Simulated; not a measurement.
**Collinear magnetic orders of GdRh**

Does GdRh prefer parallel or opposed moments?

Program: an electronic-structure code. Level of theory: PBEsol with U = 6 eV on Gd f; plane-wave spin-polarised DFT, collinear, default PAW files, self-consistent single point. Results are calculated unless marked as measured.

### Step 1. Set-up

The structure is cubic, space group Pm-3m (No. 221). The conventional cell has a = 3.435 Å, b = 3.435 Å, c = 3.435 Å, α = 90.00°, β = 90.00°, γ = 90.00°. Nearest to Gd lie 8 Rh at 2.97 Å. Nearest to Rh lie 8 Gd at 2.97 Å. Farther neighbours are not listed.

Structure file:

```cif
data_structure
_symmetry_space_group_name_H-M 'Pm-3m'
_symmetry_Int_Tables_number 221
_cell_length_a 3.4350
_cell_length_b 3.4350
_cell_length_c 3.4350
_cell_angle_alpha 90.000
_cell_angle_beta 90.000
_cell_angle_gamma 90.000
_cell_volume 40.53
loop_
_atom_site_label
_atom_site_type_symbol
_atom_site_symmetry_multiplicity
_atom_site_Wyckoff_symbol
_atom_site_fract_x
_atom_site_fract_y
_atom_site_fract_z
_atom_site_occupancy
Gd1 Gd 1 a 0.00000 0.00000 0.00000 1
Rh1 Rh 1 b 0.50000 0.50000 0.50000 1
```

### Step 2. Run 1 (ferro +)

The first start has every moment pointing the same way.

input.yaml

```yaml
crystal:
  lattice:
    - [3.435, 0.0, 0.0]
    - [0.0, 3.435, 0.0]
    - [0.0, 0.0, 3.435]
  atoms:
    - { symbol: Gd, position: [0.0, 0.0, 0.0], spin: 7.0 }
    - { symbol: Rh, position: [0.5, 0.5, 0.5] }
magnetization:
  spin_polarized: true
kpoints:
  mp_grid: { grid: [12, 12, 12] }
hamiltonian:
  xc: pbesol
  hubbard:
    sites: [{ species: Gd, l: f, u_eff: 6.0 }]
    projectors: ortho-atomic
scf:
  occupations: { method: fermi_dirac, width: 0.1 }
  lower_state_search: "off"
checkpoint:
  write: ground.run
  compress: false
  write_wavefunctions: false
  write_every: 100000
```

Run with:

```bash
$ dft run input.yaml --threads 4 --pin off --max-ram 8192MiB --backend cpu --events-out ev --progress --plain --runs-dir out
```

Numbers of over 12 decimals in the logs are rounded to 6 here.

Log:

```text
Engine: dft, aarch64-unknown-linux-gnu
Pseudopotentials: kind: paw
Pseudopotential: Gd, paw, valence charge 18, recommended cutoff 420 eV (normal), Gd.paw
Pseudopotential: Rh, paw, valence charge 17, recommended cutoff 420 eV (normal), Rh.paw
Functional definition: PBEsol
  exchange = pbesol_x
  correlation = pbesol_c
Crystal: 2 atoms, lattice volume = 40.530 Å³
Basis set: ecut = 420 eV, 751 PW (Γ)
Bands: 26, of which v1, the nominal top of the filled ones, is band 18 counted from 1 (17 counted from 0)
Symmetry: 48 space group operations
Space group: Pm-3m (ITA 221), of the structure as read, at distance tolerance 3.4e-5 Å
Magnetic group: BNS 221.92 (UNI 1594), of the structure as read, at distance tolerance 3.4e-5 Å
k-points: 84 of 1728
Non-local potential: Gd, projectors of the file, l = 0: 3, l = 1: 2, l = 2: 2, l = 3: 3
Non-local potential: Rh, projectors of the file, l = 0: 3, l = 1: 2, l = 2: 2, l = 3: 1
PAW form: soft (Blöchl's): semilocal exchange-correlation on the pseudo side does not see the compensation charge
PAW frozen core: Gd, regenerated for the run's functional, and the local potential with it (the file was generated under x = pbe(κ = 0.804, μ = 0.219515), c = pbe(β = 0.066725))
PAW frozen core: Rh, regenerated for the run's functional, and the local potential with it (the file was generated under x = pbe(κ = 0.804, μ = 0.219515), c = pbe(β = 0.066725))
PAW one-centre angular grid: Gd, 590 points (default); XC on 64 Gauss nodes
PAW one-centre angular grid: Rh, 590 points (default); XC on 64 Gauss nodes
Initial density: superposition of atomic densities (chi_scale 0.1, normalization cell, long waves kept (reshape's long-wave potential 0.00 eV rms))
Starting moments: Σ|m| = 7 μB on 1 of 2 sites
Initial wavefunctions: pseudopotential atomic-orbital guess
Functional: x = pbesol(κ = 0.804, μ = 0.123457), c = pbesol(β = 0.046)
SCF iter   1: F=—  HF=-15571.734475 eV  |F-HF|=—  |Δ(HF+E_count)|=         —  Δρ=2.89e-1 (↑2.89e-1 ↓2.33e-1)  dr2=7.85e1  dr2_m=1.55e1  M=6.845 μB ∫|m|=7.594 μB  β_m=1.00  ethr=3.10e-3  ⟨swp⟩=5.4  Hψ=16254  notcnv=0
preconditioner: auto → Kerker (q_TF=auto, 2.662 Å⁻¹)  [metal: Δε(μ)=0.009 eV  Ē_g=10.922 eV  σ=0.100 eV  W_gap=0.02  n_scr=18 (ndim 8)  ℏωp=29.2 eV  f_vac=0.000  D(μ)=3.78/eV (n_scr^D=56)]
spin=Collinear: Kerker preconditioning applied to the charge; magnetization (m = ρ↑ − ρ↓) channel mixes plain (no charge-response kernel on spin).
SCF iter   2: F=—  HF=-15563.673393 eV  |F-HF|=—  |Δ(HF+E_count)|=    8.06e0  Δρ=9.41e-2 (↑4.32e-2 ↓9.41e-2)  dr2=9.34e-1  dr2_m=1.67e0  M=7.090 μB ∫|m|=7.505 μB  β_m=1.00  ethr=3.10e-3  ⟨swp⟩=3.9  Hψ=11160  notcnv=0  defer=1
SCF iter   3: F=—  HF=-15564.072495 eV  |F-HF|=—  |Δ(HF+E_count)|=   3.99e-1  Δρ=2.21e-2 (↑1.18e-2 ↓2.21e-2)  dr2=2.37e-1  dr2_m=1.93e-2  M=7.114 μB ∫|m|=7.473 μB  β_m=1.00  ethr=2.67e-3  ⟨swp⟩=2.6  Hψ=8914  notcnv=0  defer=138
SCF iter   4: F=—  HF=-15566.071176 eV  |F-HF|=—  |Δ(HF+E_count)|=    2.00e0  Δρ=6.88e-3 (↑6.09e-3 ↓6.88e-3)  dr2=3.20e-2  dr2_m=8.00e-4  M=7.108 μB ∫|m|=7.436 μB  β_m=0.30  ethr=6.76e-4  ⟨swp⟩=2.5  Hψ=9806  notcnv=0  defer=138
Mixer restart at iter 4: flushing history
spin-set hold released at iteration 4 (site moments contracting): the magnetisation degrees of freedom join the quasi-Newton model from the next iteration; the mixer history was flushed
SCF iter   5: F=—  HF=-15567.045469 eV  |F-HF|=—  |Δ(HF+E_count)|=   9.74e-1  Δρ=5.35e-3 (↑5.35e-3 ↓4.87e-3)  dr2=2.49e-2  dr2_m=3.12e-4  M=7.102 μB ∫|m|=7.422 μB  β_m=0.64  ethr=9.14e-5  ⟨swp⟩=2.4  Hψ=6636  notcnv=0  defer=138
SCF iter   6: F=—  HF=-15567.970089 eV  |F-HF|=—  |Δ(HF+E_count)|=   9.25e-1  Δρ=2.11e-3 (↑2.11e-3 ↓1.91e-3)  dr2=3.72e-3  dr2_m=6.58e-4  M=7.089 μB ∫|m|=7.394 μB  β_m=0.73  ethr=7.12e-5  ⟨swp⟩=2.6  Hψ=9081  notcnv=0  defer=138
SCF iter   7: F=—  HF=-15567.969929 eV  |F-HF|=—  |Δ(HF+E_count)|=   1.61e-4  Δρ=1.72e-3 (↑1.72e-3 ↓9.68e-4)  dr2=4.21e-3  dr2_m=1.43e-4  M=7.091 μB ∫|m|=7.386 μB  β_m=0.68  ethr=1.06e-5  ⟨swp⟩=2.2  Hψ=6956  notcnv=0  defer=135
SCF iter   8: F=—  HF=-15567.969355 eV  |F-HF|=—  |Δ(HF+E_count)|=   5.74e-4  Δρ=5.73e-4 (↑4.72e-4 ↓5.73e-4)  dr2=3.92e-4  dr2_m=2.19e-5  M=7.090 μB ∫|m|=7.388 μB  β_m=0.78  ethr=1.06e-5  ⟨swp⟩=1.8  Hψ=5790  notcnv=0  defer=134
SCF iter   9: F=—  HF=-15567.969293 eV  |F-HF|=—  |Δ(HF+E_count)|=   6.18e-5  Δρ=1.84e-4 (↑1.69e-4 ↓1.84e-4)  dr2=4.11e-5  dr2_m=1.93e-6  M=7.091 μB ∫|m|=7.386 μB  β_m=0.80  ethr=1.12e-6  ⟨swp⟩=2.1  Hψ=6558  notcnv=0  defer=134
SCF iter  10: F=—  HF=-15567.969289 eV  |F-HF|=—  |Δ(HF+E_count)|=   3.98e-6  Δρ=7.34e-5 (↑6.60e-5 ↓7.34e-5)  dr2=7.13e-6  dr2_m=6.73e-7  M=7.091 μB ∫|m|=7.385 μB  β_m=0.79  ethr=1.18e-7  ⟨swp⟩=2.0  Hψ=6001  notcnv=0  defer=134
SCF iter  11: F=—  HF=-15567.969286 eV  |F-HF|=—  |Δ(HF+E_count)|=   3.29e-6  Δρ=2.07e-5 (↑2.07e-5 ↓2.07e-5)  dr2=3.98e-7  dr2_m=8.07e-8  M=7.092 μB ∫|m|=7.385 μB  β_m=0.90  ethr=2.04e-8  ⟨swp⟩=2.1  Hψ=6566  notcnv=0  defer=134
SCF iter  12: F=-15567.969286 eV  HF=-15567.969286 eV  |F-HF|=3.90e-9  |Δ(HF+E_count)|=   1.95e-8  Δρ=6.04e-6 (↑5.95e-6 ↓6.04e-6)  dr2=2.51e-8  dr2_m=8.32e-9  M=7.092 μB ∫|m|=7.385 μB  ethr=2.86e-10  ⟨swp⟩=3.0  Hψ=10541  notcnv=0
SCF 1 converged in 12 iterations: F = -15567.969286 eV  dr2 = 2.51e-8
  greatest PAW one-centre occupation: 1.000 electrons in one spin orbital (limit 2), on the Rh atom at site 1 (counted from 0), in its partial waves of l = 0
SCF converged after 12 iterations
Magnetization: 7.0918 μB (21.0459 up, 13.9541 down)
Absolute magnetization: 7.3847 μB (∫|ρ↑−ρ↓|, with the PAW one-centre terms)
Spin contamination: 0.0622 ħ² per cell (⟨S²⟩ above its minimum at these occupations)
Per-site moments (μB) at R_I (Å): [(7.069711, 1.227104), (-0.139549, 1.227104)]
Free energy (F): -15567.969286 eV
Harris-Foulkes:  -15567.969286 eV  (|F-HF|=3.90e-9)
Internal energy: -15567.929203 eV  (E = F + TS)
E sigma→0 (E₀):  -15567.949244 eV
Entropy (-TS):   -0.040083 eV (-20.041 meV/atom)
Fermi energy:    17.474983 eV
--- Per-component energies (eV) ---
  E_band       = -114.215651
  E_kinetic    = 982.310099
  E_local      = -3587.923783  (includes V_loc(G=0)·N_el)
  E_nonlocal   = 647.779148
  E_hartree    = 1387.683935
  E_xc         = -453.946860
  E_vxc        = -532.531710  (∫ρ·V_xc dr)
  E_hubbard    = 0.129936  (on-site DFT+U / exact-exchange correction)
  E_vhub       = -20.831417  (the Hubbard potential's part of the band-sum identity)
  E_paw        = -9870.678207  (= ΣΔE_a)
  E_vpaw       = -378.390545  (= ΣTr[D̂ρ^β])
  E_aug_tail   = 0.000850  (compensation charges beyond the density's cutoff)
  E_ewald      = -4674.221692
  E_core_change = 0.937371  (= ΣΔE_core)
  E_smearing   = -0.040083  (= −TS)
  E_closure    = 0.000000  (closes the sum)
  Σ components = -15567.969286   (vs F -15567.969286, Δ=0.00e0)
Occupation matrices written to <dir>
```

Elapsed: 2.5 s, on 4 threads of Arm Neoverse V2, shared host; peak memory 0.45 GiB; 8.9 s of CPU time.

Site moment by atom:

```
atom  site moment (μB)
 Gd1              7.07
 Rh2             -0.14
```

The run ends ferromagnetic, with moments up to 7.07 μB.

### Step 3. Start 2: antiferro q=(1/2,1/2,1/2) +−

Wavevectors q are in fractions of the reciprocal vectors of the first cell as typed.

Now an order with opposed moments, at the same cutoff and smearing.

This order needs a doubled cell of 4 atoms.

input.yaml, the sections that differ from step 2:

```yaml
crystal:
  lattice:
    - [6.87, 0.0, 0.0]
    - [3.435, 3.435, 0.0]
    - [3.435, 0.0, 3.435]
  atoms:
    - { symbol: Gd, position: [0.0, 0.0, 0.0], spin: 7.0 }
    - { symbol: Gd, position: [0.5, 0.0, 0.0], spin: -7.0 }
    - { symbol: Rh, position: [0.75, 0.5, 0.5] }
    - { symbol: Rh, position: [0.25, 0.5, 0.5] }
kpoints:
  mp_grid: { grid: [6, 12, 12] }
# magnetization, hamiltonian, scf, checkpoint: as in step 2
```

Log:

```text
[...]
Crystal: 4 atoms, lattice volume = 81.061 Å³
Basis set: ecut = 420 eV, 1591 PW (Γ)
Bands: 51, of which v1, the nominal top of the filled ones, is band 35 counted from 1 (34 counted from 0)
[... 1 set-up line as in the run before ...]
[...]
k-points: 44 of 864
[...]
Starting moments: Σ|m| = 14 μB on 2 of 4 sites
Starting magnetic order: antiferromagnet; a translation exchanges its spin sublattices: spin-degenerate at every k-point
[...]
SCF iter   1: F=—  HF=-31143.973638 eV  |F-HF|=—  |Δ(HF+E_count)|=         —  Δρ=2.65e-1 (↑2.65e-1 ↓2.65e-1)  dr2=1.53e2  dr2_m=3.26e1  M=0.000 μB ∫|m|=14.634 μB  β_m=1.00  ethr=3.10e-3  ⟨swp⟩=6.0  Hψ=7345  notcnv=0  defer=1
[...]
SCF iter  12: F=-31135.927048 eV  HF=-31135.927048 eV  |F-HF|=5.60e-9  |Δ(HF+E_count)|=   1.31e-7  Δρ=3.04e-6 (↑3.04e-6 ↓3.04e-6)  dr2=2.50e-8  dr2_m=9.06e-11  M=0.000 μB ∫|m|=14.392 μB  ethr=1.43e-10  ⟨swp⟩=3.2  Hψ=5220  notcnv=0
SCF 1 converged in 12 iterations: F = -31135.927048 eV  dr2 = 2.50e-8
[...]
SCF converged after 12 iterations
Magnetization: 0.0000 μB (35.0000 up, 35.0000 down)
Absolute magnetization: 14.3964 μB (∫|ρ↑−ρ↓|, with the PAW one-centre terms)
[...]
Per-site moments (μB) at R_I (Å): [(7.053677, 1.227104), (-7.053677, 1.227104), (-1.8122239361160649e-16, 1.227104), (1.812223936116065e-16, 1.227104)]
Free energy (F): -31135.927048 eV
[...]
Internal energy: -31135.849291 eV  (E = F + TS)
E sigma→0 (E₀):  -31135.888169 eV
Entropy (-TS):   -0.077757 eV (-19.439 meV/atom)
Fermi energy:    17.465526 eV
[...]
Occupation matrices written to <dir>
```

Run time: 3.7 s. Hardware: 4 threads; peak memory 0.64 GiB; 13 s of CPU time.

Site moment by atom:

```
atom  site moment (μB)
 Gd1              7.05
 Gd2             -7.05
 Rh3              0.00
 Rh4              0.00
```

The run ends antiferromagnetic, with moments up to 7.05 μB, 2.88 meV an atom above the first run in free energy.

### Step 4. Run 3 (antiferro q=(0,0,1/2) +−)

The density is converged from the given moments; the state reached depends on that start.

The cell is doubled to 4 atoms to hold this order.

This run holds the same structure in another cell (a 6.870 → 3.435 Å, b 4.858 → 3.435 Å, c 4.858 → 6.870 Å, α 60.0 → 90.0°, β 45.0 → 90.0°, γ 45.0 → 90.0°).

input.yaml, the sections that differ from step 3:

```yaml
crystal:
  lattice:
    - [3.435, 0.0, 0.0]
    - [0.0, 3.435, 0.0]
    - [0.0, 0.0, 6.87]
  atoms:
    - { symbol: Gd, position: [0.0, 0.0, 0.0], spin: 7.0 }
    - { symbol: Gd, position: [0.0, 0.0, 0.5], spin: -7.0 }
    - { symbol: Rh, position: [0.5, 0.5, 0.25] }
    - { symbol: Rh, position: [0.5, 0.5, 0.75] }
kpoints:
  mp_grid: { grid: [12, 12, 6] }
# magnetization, hamiltonian, scf, checkpoint: as in step 3
```

Log:

```text
[...]
Crystal: 4 atoms, lattice volume = 81.061 Å³
Basis set: ecut = 420 eV, 1555 PW (Γ)
Bands: 51, of which v1, the nominal top of the filled ones, is band 35 counted from 1 (34 counted from 0)
Symmetry: 16 space group operations
[...]
k-points: 112 of 864
[...]
Starting moments: Σ|m| = 14 μB on 2 of 4 sites
[...]
Per-site moments (μB) at R_I (Å): [(7.062790, 1.227104), (-7.062790, 1.227104), (-1.9684268461129332e-16, 1.227104), (1.8782428082397442e-16, 1.227104)]
Free energy (F): -31135.933233 eV
[...]
Internal energy: -31135.856085 eV  (E = F + TS)
E sigma→0 (E₀):  -31135.894659 eV
Entropy (-TS):   -0.077148 eV (-19.287 meV/atom)
Fermi energy:    17.468409 eV
[...]
Occupation matrices written to <dir>
[key lines of the parts left out:]
SCF converged after 12 iterations
Magnetization: 0.0000 μB (35.0000 up, 35.0000 down)
```

Elapsed: 7.8 s, on 4 threads; peak memory 0.96 GiB; 30 s of CPU time.

Site moment by atom:

```
atom  site moment (μB)
 Gd1              7.06
 Gd2             -7.06
 Rh3              0.00
 Rh4              0.00
```

The run ends antiferromagnetic, with moments up to 7.06 μB, 1.33 meV an atom above the first run in free energy.

### Step 5. Start 4: antiferro q=(0,1/2,1/2) +−

The density is converged from the given moments; the state reached depends on that start.

This order needs a doubled cell of 4 atoms.

This run holds the same structure in another cell (b 3.435 → 6.870 Å, c 6.870 → 4.858 Å, α 90.0 → 45.0°).

input.yaml, the sections that differ from step 4:

```yaml
crystal:
  lattice:
    - [3.435, 0.0, 0.0]
    - [0.0, 6.87, 0.0]
    - [0.0, 3.435, 3.435]
  atoms:
    - { symbol: Gd, position: [0.0, 0.0, 0.0], spin: 7.0 }
    - { symbol: Gd, position: [0.0, 0.5, 0.0], spin: -7.0 }
    - { symbol: Rh, position: [0.5, 0.0, 0.5] }
    - { symbol: Rh, position: [0.5, 0.5, 0.5] }
kpoints:
  mp_grid: { grid: [12, 6, 12] }
# magnetization, hamiltonian, scf, checkpoint: as in step 4
```

Log:

```text
[...]
Crystal: 4 atoms, lattice volume = 81.061 Å³
Basis set: ecut = 420 eV, 1535 PW (Γ)
Bands: 51, of which v1, the nominal top of the filled ones, is band 35 counted from 1 (34 counted from 0)
[... 1 set-up line as in the run before ...]
[...]
k-points: 112 of 864
[...]
Starting moments: Σ|m| = 14 μB on 2 of 4 sites
[...]
Per-site moments (μB) at R_I (Å): [(7.053297, 1.227104), (-7.053297, 1.227104), (2.0526547626659093e-16, 1.227104), (-2.0526547626659093e-16, 1.227104)]
Free energy (F): -31135.929489 eV
[...]
Internal energy: -31135.851872 eV  (E = F + TS)
E sigma→0 (E₀):  -31135.890680 eV
Entropy (-TS):   -0.077617 eV (-19.404 meV/atom)
Fermi energy:    17.463478 eV
[...]
Occupation matrices written to <dir>
[key lines of the parts left out:]
SCF converged after 12 iterations
Magnetization: 0.0000 μB (35.0000 up, 35.0000 down)
```

It took 8 s on 4 threads; peak memory 0.97 GiB.

The run ends antiferromagnetic, with moments up to 7.05 μB, 2.27 meV an atom above the first run in free energy.

### Step 6. The states side by side

Lowest of the starts tried; no proof of the ground state. Ranking, by row:

```
                 typed order        final state  order kept  energy over the lowest (meV an atom)  energy (meV a magnetic atom)  largest moment (μB)  net moment (μB a cell)  atoms
                     ferro +      ferromagnetic         yes                                     0                             0                 7.07                   7.092      2
    antiferro q=(0,0,1/2) +-  antiferromagnetic         yes                                 1.335                         2.669                7.063                       0      4
  antiferro q=(0,1/2,1/2) +-  antiferromagnetic         yes                                 2.271                         4.542                7.053                       0      4
antiferro q=(1/2,1/2,1/2) +-  antiferromagnetic         yes                                 2.881                         5.762                7.054                       0      4
```

### Step 7. Check by the couplings

Couplings from a run on the lowest state (constrained moments), the nearest shells, then any above a tenth of the largest J:

```
 pair  distance (Å)  mean J (meV)  range within the shell (meV)
Gd–Gd          3.44         0.498                             0
Gd–Gd          4.86        0.0278                             0
Gd–Gd          5.95       -0.0356                             0
Gd–Gd          6.87        5.2e-4                             0
Gd–Gd          7.68        0.0123                             0
Gd–Gd          8.41       0.00723                             0
Gd–Gd          9.72       0.00545                             0
Gd–Gd         10.30      -0.00166                             0
```

With E = −Σ J e·e over ordered pairs, summed pair by pair out to 11.39 Å, the orders cost (meV a magnetic atom):

```
                 typed order  self-consistent  from the couplings
                     ferro +              0.0                 0.0
    antiferro q=(0,0,1/2) +-              2.7                 2.9
  antiferro q=(0,1/2,1/2) +-              4.5                 5.1
antiferro q=(1/2,1/2,1/2) +-              5.8                 6.4
```

### Step 8. Outcome

- lowest state found: ferromagnetic (typed ferro +)
- largest site moment in that state: 7.07 μB
- net moment a cell in that state: 7.09 μB
- next state: antiferromagnetic, 2.67 meV a magnetic atom higher

In words: Of the runs that finished, the ferromagnetic state from the start «ferro +» lies lowest, with moments up to 7.07 μB, 2.7 meV a magnetic atom below the next, an antiferromagnetic state. The moments on Gd change by no more than 1 % between the orders, so they keep their size. The couplings rank the orders as the self-consistent runs do; the largest miss is 0.681 meV, on an order at 5.76 meV. These are free energies at a smearing of 0.1 eV; extrapolated to zero width the step to the next state is 1.92 meV a magnetic atom.

To bear in mind: Only free energies at a smearing of 0.1 eV are compared; with states at the Fermi level the differences shift at zero width. Only 4 distinct end states were reached, which is no proof of the ground state: further patterns and wavevectors are not in the ranking. The cell is a database entry; whether it is the phase that this substance takes at low temperature was not checked, so the results belong to this structure alone. The program's own search for lower states was off in the run that this rests on. The 4f shell is half filled, so it carries no orbital moment to first order.

[Logs and program files are shortened in this print: banners, set-up blocks, solver, clock and traceback lines can be left out without a mark of their own.]

[Logs are printed without paths, hosts, clocks, repeated set-up lines and the standing remarks that a program may print on its own settings, such as how far it seeks lower states.]

[Hosts, paths, dates, database ids (printed as entryN), source tags and the programs' standing remarks are cut or masked in the printed files.]

[Where a cell is said to come from a database of computed structures, the database is the Materials Project.]
